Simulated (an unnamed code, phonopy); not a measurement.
### Quasi-harmonic thermodynamics of SiC (Moissanite 3C, F-43m)

Symmetry: F-43m, No. 216, cubic system. The conventional cell has a = 4.402 Å, b = 4.402 Å, c = 4.402 Å, α = 90.00°, β = 90.00°, γ = 90.00°. Si has 4 C at 1.91 Å nearest. Nearest to C lie 4 Si at 1.91 Å. Farther neighbours are not listed.

```xyz
2
Lattice="0.0000 2.2009 2.2009 2.2009 0.0000 2.2009 2.2009 2.2009 0.0000" Properties=species:S:1:pos:R:3 pbc="T T T"
Si    0.0000    0.0000    0.0000
C     1.1004    1.1004    1.1004
```

```yaml
method: DFT RPBE, scalar-relativistic, plane waves, PAW
program: the unnamed code and phonopy 4.10.0
settings_of_one_run: cutoff 487.2 eV, 12×12×12 k-mesh, fixed occupations, highest temperature 1200 K, 4×4×4 q-mesh
cost: 5 runs, 15 min in all on 2 threads of Arm Neoverse V2, shared host (the runs of this entry)
notes: The program’s warnings: phonon interpolation lacks quadrupole term and thermal expansion settings.
settings_of_these_figures: RPBE, 487.2 eV, k 12×12×12, q 4×4×4
volume_expansion_coefficient_at_298_k: 8.231 1e-6/K
c_p_at_298_k: 14 J/mol-atom/K
entropy_at_298_k: 8.880 J/mol-atom/K
isothermal_bulk_modulus_at_298_k: 200.1 GPa
grueneisen_parameter_at_298_k: 0.7635
volume_at_298_k: 10.76 Å³/atom
principal_linear_expansion_coefficients_at_298_k: 2.744, 2.744, 2.744 1e-6/K
```

Near room temperature SiC (Moissanite 3C) expands by 8.23 × 10⁻⁶/K in volume by RPBE, with C_P = 14 J/(mol K) per mole of atoms and B_T = 200 GPa. C_P at room temperature is 56 % of the classical 3R an atom, so the stiffest modes are still partly frozen out.

[Logs are printed without paths, hosts, clocks, repeated set-up lines and the standing remarks that a program may print on its own settings, such as how far it seeks lower states.]

[Hosts, paths, dates, database ids (printed as entryN), source tags and the programs' standing remarks are cut or masked in the printed files.]

[A step with changed settings may run another functional than the one named; its input shows which.]
